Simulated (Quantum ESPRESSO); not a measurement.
# Sm2SO2: which magnetic order is lowest, part 2 of 2

Wanted: the moments of Sm2SO2 and the energy of each order that was tried.

Quantum ESPRESSO 7.5; WC with U = 6 eV on Sm f (atomic projectors); plane waves with SSSP 1.3 efficiency PBE potentials, no spin-orbit coupling.

So far, absolute magnetization (μB): step 2 (run 1, typed as ferro ++) 11.4.

### 3. Start 2: antiferro +−

The input, pw.in:

```
&CONTROL
  calculation = 'scf'
  prefix = 'pwscf'
  outdir = './tmp'
  pseudo_dir = './pseudo'
  disk_io = 'nowf'
/
&SYSTEM
  ibrav = 0
  celldm(1) = 8
  nat = 5
  ntyp = 4
  ecutwfc = 55
  ecutrho = 440
  nbnd = 34
  input_dft = 'wc'
  occupations = 'smearing'
  smearing = 'fd'
  degauss = 0.00999582
  nspin = 2
  starting_magnetization(1) = 0.3125
  starting_magnetization(2) = -0.3125
  starting_magnetization(3) = 0
  starting_magnetization(4) = 0
/
&ELECTRONS
  conv_thr = 1d-08
  electron_maxstep = 150
  mixing_beta = 0.3
  mixing_mode = 'TF'
/
ATOMIC_SPECIES
Sm1   150.3600 Sm.paw.z_16.atompaw.wentzcovitch.v1.2.upf
Sm2   150.3600 Sm.paw.z_16.atompaw.wentzcovitch.v1.2.upf
S      32.0600 s_pbe_v1.4.uspp.F.UPF
O      15.9990 O.pbe-n-kjpaw_psl.0.1.UPF
CELL_PARAMETERS alat
   0.9196824617022    0.0000000000000    0.0000000000000
  -0.4598412308511    0.7964683752505    0.0000000000000
   0.0000000000000    0.0000000000000    1.5866612973889
ATOMIC_POSITIONS crystal
Sm1     0.3333333333    0.6666666667    0.2900000000
Sm2     0.6666666667    0.3333333333    0.7100000000
S       0.0000000000    0.0000000000    0.0000000000
O       0.3333333333    0.6666666667    0.6400000000
O       0.6666666667    0.3333333333    0.3600000000
K_POINTS automatic
6 6 6 0 0 0
HUBBARD {atomic}
U Sm1-4f 6.0000
U Sm2-4f 6.0000
```

Command:

```bash
> OMP_NUM_THREADS=1 mpirun -n 4 pw.x -nk 4 -in pw.in > pw.out
```

The program printed:

```text
[banner, memory and clock lines left out]
Program PWSCF v.7.5 starts

     file Sm.paw.z_16.atompaw.wentzcovitch.v1.2.upf: wavefunction(s)  6S 0P 5D 0D 4F 0F renormalized
     file Sm.paw.z_16.atompaw.wentzcovitch.v1.2.upf: wavefunction(s)  6S 0P 5D 0D 4F 0F renormalized
     file O.pbe-n-kjpaw_psl.0.1.UPF: wavefunction(s)  2P renormalized

     IMPORTANT: XC functional enforced from input :
     Exchange-correlation= WC
                           (   1   4  11   4   0   0   0)
     Any further DFT definition will be discarded
     Please, verify this is what you really want

     Message from routine setup:
     using ibrav=0 with symmetry is DISCOURAGED, use correct ibrav instead

     bravais-lattice index     =            0
     lattice parameter (alat)  =       8.0000  a.u.
     unit-cell volume          =     595.0598 (a.u.)^3
     number of atoms/cell      =            5
     number of atomic types    =            4
     number of electrons       =        50.00
     number of Kohn-Sham states=           34
     kinetic-energy cutoff     =      55.0000  Ry
     charge density cutoff     =     440.0000  Ry
     scf convergence threshold =      1.0E-08
     mixing beta               =       0.3000
     number of iterations used =            8  TF        mixing
     Exchange-correlation= WC
                           (   1   4  11   4   0   0   0)
     Hubbard projectors: atomic
     Hubbard parameters of DFT+U (Dudarev formulation) in eV:
     U(Sm1-4f) =  6.0000
     U(Sm2-4f) =  6.0000

     Internal variables: lda_plus_u =T, lda_plus_u_kind = 0

     Internal variables: orbital_resolved =F, hub_pot_fix =F, apply_U = F

     celldm(1)=   8.000000  celldm(2)=   0.000000  celldm(3)=   0.000000
     celldm(4)=   0.000000  celldm(5)=   0.000000  celldm(6)=   0.000000

     crystal axes: (cart. coord. in units of alat)
               a(1) = (   0.919682   0.000000   0.000000 )
               a(2) = (  -0.459841   0.796468   0.000000 )
               a(3) = (   0.000000   0.000000   1.586661 )

     reciprocal axes: (cart. coord. in units 2 pi/alat)
               b(1) = (  1.087332  0.627771 -0.000000 )
               b(2) = (  0.000000  1.255543  0.000000 )
               b(3) = (  0.000000 -0.000000  0.630254 )

     PseudoPot. # 1 for Sm read from file:
     Sm.paw.z_16.atompaw.wentzcovitch.v1.2.upf
     Pseudo is Projector augmented-wave + core cor, Zval = 16.0

     PseudoPot. # 2 for Sm read from file:
     Sm.paw.z_16.atompaw.wentzcovitch.v1.2.upf
     Pseudo is Projector augmented-wave + core cor, Zval = 16.0

     PseudoPot. # 3 for S  read from file:
     s_pbe_v1.4.uspp.F.UPF
     Pseudo is Ultrasoft + core correction, Zval =  6.0

     PseudoPot. # 4 for O  read from file:
     O.pbe-n-kjpaw_psl.0.1.UPF
     Pseudo is Projector augmented-wave + core cor, Zval =  6.0

     atomic species   valence    mass     pseudopotential
     Sm1              16.00   150.36000     Sm( 1.00)
     Sm2              16.00   150.36000     Sm( 1.00)
     S                 6.00    32.06000     S ( 1.00)
     O                 6.00    15.99900     O ( 1.00)

     Starting magnetic structure
     atomic species   magnetization
     Sm1             0.312
     Sm2            -0.312
     S               0.000
     O               0.000

      6 Sym. Ops. (no inversion) found

   Cartesian axes

     site n.     atom                  positions (alat units)
         1        Sm1    tau(   1) = (  -0.0000000   0.5309789   0.4601318  )
         2        Sm2    tau(   2) = (   0.4598412   0.2654895   1.1265295  )
         3        S      tau(   3) = (   0.0000000   0.0000000   0.0000000  )
         4        O      tau(   4) = (  -0.0000000   0.5309789   1.0154632  )
         5        O      tau(   5) = (   0.4598412   0.2654895   0.5711981  )

     number of k points=    34  Fermi-Dirac smearing, width (Ry)=  0.0100
                       cart. coord. in units 2pi/alat
        k(    1) = (   0.0000000   0.0000000   0.0000000), wk =   0.0046296
        k(    2) = (   0.0000000   0.0000000   0.1050424), wk =   0.0092593
        k(    3) = (   0.0000000   0.0000000   0.2100847), wk =   0.0092593
        k(    4) = (   0.0000000   0.0000000  -0.3151271), wk =   0.0046296
        k(    5) = (   0.0000000   0.2092571   0.0000000), wk =   0.0277778
        [... 29 further k-points ...]

     Dense  grid:    92743 G-vectors     FFT dimensions: (  50,  50,  90)

     Smooth grid:    32861 G-vectors     FFT dimensions: (  36,  36,  60)

     Generating pointlists ...
     new r_m :   0.2238 (alat units)  1.7902 (a.u.) for type    1
     new r_m :   0.2238 (alat units)  1.7902 (a.u.) for type    2
     new r_m :   0.2898 (alat units)  2.3186 (a.u.) for type    3
     new r_m :   0.2238 (alat units)  1.7902 (a.u.) for type    4

     Initial potential from superposition of free atoms

     starting charge      49.9888, renormalised to      50.0000

     STARTING HUBBARD OCCUPATIONS:

     =================== HUBBARD OCCUPATIONS ===================
     ------------------------ ATOM    1 ------------------------
     Tr[ns(  1)] (up, down, total) =   5.00000  0.00000  5.00000
     Atomic magnetic moment for atom   1 =   5.00000
     [... lines left out ...]
     ------------------------ ATOM    2 ------------------------
     Tr[ns(  2)] (up, down, total) =   0.00000  5.00000  5.00000
     Atomic magnetic moment for atom   2 =  -5.00000
     [... lines left out ...]
     Number of occupied Hubbard levels =   10.0000

     Atomic wfc used for Hubbard projectors are NOT orthogonalized

     Starting wfcs are   76 randomized atomic wfcs
     Checking if some PAW data can be deallocated...

     Self-consistent Calculation

     iteration #  1     ecut=    55.00 Ry     beta= 0.30
     Davidson diagonalization with overlap
     ethr =  1.00E-02,  avg # of iterations =  2.0

     =================== HUBBARD OCCUPATIONS ===================
     ------------------------ ATOM    1 ------------------------
     Tr[ns(  1)] (up, down, total) =   6.61167  0.04909  6.66076
     Atomic magnetic moment for atom   1 =   6.56258
     [... lines left out ...]
     ------------------------ ATOM    2 ------------------------
     Tr[ns(  2)] (up, down, total) =   0.04734  6.15113  6.19847
     Atomic magnetic moment for atom   2 =  -6.10379
     [... lines left out ...]
     Number of occupied Hubbard levels =   12.8592

     total energy              =   -1311.49998359 Ry
     estimated scf accuracy    <       4.28827871 Ry

     total magnetization       =     0.48 Bohr mag/cell
     absolute magnetization    =    13.01 Bohr mag/cell

     iteration #  2     ecut=    55.00 Ry     beta= 0.30
     Davidson diagonalization with overlap
     ethr =  8.58E-03,  avg # of iterations =  1.4

     total energy              =   -1311.55877047 Ry
     estimated scf accuracy    <       5.03367710 Ry

     total magnetization       =    -3.29 Bohr mag/cell
     absolute magnetization    =    10.51 Bohr mag/cell

     [... further iterations left out ...]

     iteration # 83     ecut=    55.00 Ry     beta= 0.30
     Davidson diagonalization with overlap
     ethr =  7.82E-11,  avg # of iterations =  3.8

     total energy              =   -1312.30542730 Ry
     estimated scf accuracy    <       0.00000032 Ry

     total magnetization       =    -0.00 Bohr mag/cell
     absolute magnetization    =    10.92 Bohr mag/cell

     iteration # 84     ecut=    55.00 Ry     beta= 0.30
     Davidson diagonalization with overlap
     ethr =  7.82E-11,  avg # of iterations =  1.8

     Magnetic moment per site  (integrated on atomic sphere of radius R)
     atom   1 (R=0.224)  charge= 11.6665  magn=  5.0793
     atom   2 (R=0.224)  charge= 11.6665  magn= -5.0794
     atom   3 (R=0.290)  charge=  5.4232  magn=  0.0000
     atom   4 (R=0.224)  charge=  6.1205  magn=  0.0753
     atom   5 (R=0.224)  charge=  6.1204  magn= -0.0753

     End of self-consistent calculation

     =================== HUBBARD OCCUPATIONS ===================
     ------------------------ ATOM    1 ------------------------
     Tr[ns(  1)] (up, down, total) =   5.33507  0.05745  5.39253
     Atomic magnetic moment for atom   1 =   5.27762
     [... lines left out ...]
     ------------------------ ATOM    2 ------------------------
     Tr[ns(  2)] (up, down, total) =   0.05745  5.33509  5.39254
     Atomic magnetic moment for atom   2 =  -5.27763
     [... lines left out ...]
     Number of occupied Hubbard levels =   10.7851

     [... lines left out ...]
     the Fermi energy is    10.1541 ev

!    total energy              =   -1312.30542760 Ry
     estimated scf accuracy    <          6.1E-09 Ry
     smearing contrib. (-TS)   =      -0.02543053 Ry
     internal energy E=F+TS    =   -1312.27999706 Ry

     The total energy is F=E-TS. E is the sum of the following terms:
     one-electron contribution =    -138.66582499 Ry
     hartree contribution      =     111.04241407 Ry
     xc contribution           =     -60.72227916 Ry
     ewald contribution        =    -311.00433584 Ry
     Hubbard energy            =       0.23824045 Ry
     one-center paw contrib.   =    -913.16821159 Ry

     total magnetization       =    -0.00 Bohr mag/cell
     absolute magnetization    =    10.92 Bohr mag/cell

     convergence has been achieved in  84 iterations
```

The job ended after 13 min (4 MPI ranks of Intel Xeon Platinum 8259CL at 2.50GHz (Skylake/Cascade Lake), shared host; peak memory 1.6 GiB; 51 min of CPU time).

Spin moment in the atom's sphere by atom:

```csv
atom,spin moment in the atom's sphere (μB)
Sm1,5.08
Sm2,-5.08
S3,0.00
O4,0.08
O5,-0.08
```

This step gave:

```yaml
smearing_term_ts: 0.3460 eV
magnetization: 0 μB
absolute_magnetization: 10.92 μB
final_state: antiferromagnetic
```

### 4. Run 3 (no spin polarisation)

The input, pw.in:

```
&CONTROL
  calculation = 'scf'
  prefix = 'pwscf'
  outdir = './tmp'
  pseudo_dir = './pseudo'
  disk_io = 'nowf'
/
&SYSTEM
  ibrav = 0
  celldm(1) = 8
  nat = 5
  ntyp = 3
  ecutwfc = 55
  ecutrho = 440
  nbnd = 34
  input_dft = 'wc'
  occupations = 'smearing'
  smearing = 'fd'
  degauss = 0.00999582
/
&ELECTRONS
  conv_thr = 1d-08
  electron_maxstep = 150
  mixing_beta = 0.3
  mixing_mode = 'TF'
/
ATOMIC_SPECIES
Sm    150.3600 Sm.paw.z_16.atompaw.wentzcovitch.v1.2.upf
S      32.0600 s_pbe_v1.4.uspp.F.UPF
O      15.9990 O.pbe-n-kjpaw_psl.0.1.UPF
CELL_PARAMETERS alat
   0.9196824617022    0.0000000000000    0.0000000000000
  -0.4598412308511    0.7964683752505    0.0000000000000
   0.0000000000000    0.0000000000000    1.5866612973889
ATOMIC_POSITIONS crystal
Sm      0.3333333333    0.6666666667    0.2900000000
Sm      0.6666666667    0.3333333333    0.7100000000
S       0.0000000000    0.0000000000    0.0000000000
O       0.3333333333    0.6666666667    0.6400000000
O       0.6666666667    0.3333333333    0.3600000000
K_POINTS automatic
6 6 6 0 0 0
HUBBARD {atomic}
U Sm-4f 6.0000
```

The program printed:

```text
     [... lines left out ...]
Program PWSCF v.7.5 starts
     [... lines left out ...]
     number of atoms/cell      =            5
     [... lines left out ...]
     number of electrons       =        50.00
     number of Kohn-Sham states=           34
     kinetic-energy cutoff     =      55.0000  Ry
     charge density cutoff     =     440.0000  Ry
     scf convergence threshold =      1.0E-08
     [... lines left out ...]
     12 Sym. Ops., with inversion, found
     [... lines left out ...]
     number of k points=    34  Fermi-Dirac smearing, width (Ry)=  0.0100
     [... lines left out ...]
     iteration # 60     ecut=    55.00 Ry     beta= 0.30
     [... lines left out ...]
     Tr[ns(  1)] =   5.26231
     [... lines left out ...]
     Tr[ns(  2)] =   5.26231
     [... lines left out ...]
     the Fermi energy is    10.7793 ev
!    total energy              =   -1311.38270420 Ry
     estimated scf accuracy    <          2.9E-09 Ry
     smearing contrib. (-TS)   =      -0.04355463 Ry
     [... lines left out ...]
     convergence has been achieved in  60 iterations
```

Run time: 4.5 min. Hardware: 4 MPI ranks; peak memory 1.4 GiB.

This step gave:

```
smearing term TS : 0.5926 eV
final state      : non-magnetic (no spin polarisation)
```

### 5. Energies of the orders

An order is kept where moments of 0.15 μB or more survive with the typed signs; meshes match where a doubled cell samples the same k points as the first cell.

Orders:

```csv
start,final state,typed order kept,energy over the lowest (meV a seeded atom),largest site moment (μB),net moment (μB a cell of the first run),mesh matched,CPU time (s)
ferro ++,ferromagnetic,yes,0,5.087,10.04,yes,947.2
antiferro +-,antiferromagnetic,yes,25.42,5.079,0,yes,3055
no spin polarisation,non-magnetic,-,6303,0,0,yes,1075
```

### 6. Occupations of the corrected shells in the lowest state

Occupations of the Hubbard shells:

```csv
block,type,shell,spin,electrons,occupation numbers
1,Sm,4f,up,5.36,0.024 0.678 0.678 0.988 0.996 0.996 0.999
1,Sm,4f,down,0.0574,0.006 0.006 0.006 0.007 0.008 0.008 0.017
2,Sm,4f,up,5.36,0.024 0.678 0.678 0.988 0.996 0.996 0.999
2,Sm,4f,down,0.0574,0.006 0.006 0.006 0.007 0.008 0.008 0.017
```

### 7. Results

* lowest state found: ferromagnetic (from ferro ++)
* largest site moment: 5.09 μB
* next state with moments: antiferromagnetic, 25.4 meV a seeded atom higher
* state without moments (under the same U): 6303 meV a seeded atom higher

What this shows: Under a U the spinless run pays the Hubbard penalty of a partly filled shell, so its energy overstates what forming the moments gains. The smearing terms TS of the orders run from 150 to 173 meV a seeded atom, so the differences would change at a smaller width: an order with a larger TS is lowered more by the smearing. This is the lowest of 3 collinear or spinless starts, no proof of the ground state. Open 4f shells have many stationary orbital fillings, so the state need not be the lowest, and spin-only moments miss the orbital part. The pseudopotentials were made with another functional, an inconsistency that can move energies. Energies are free energies at an electronic temperature of 1580 K, which lowers moments and differences where the moments are itinerant. Degenerate orbitals of a corrected shell are partly filled. Whether a state of lower symmetry lies under this one was not tested; under a U it often does.

[Logs and program files are shortened in this print: banners, set-up blocks, solver, clock and traceback lines can be left out without a mark of their own.]

[Logs are printed without paths, hosts, clocks, repeated set-up lines and the standing remarks that a program may print on its own settings, such as how far it seeks lower states.]

[Hosts, paths, dates, database ids (printed as entryN), source tags and the programs' standing remarks are cut or masked in the printed files.]

[Where a cell is said to come from a database of computed structures, the database is the Materials Project.]
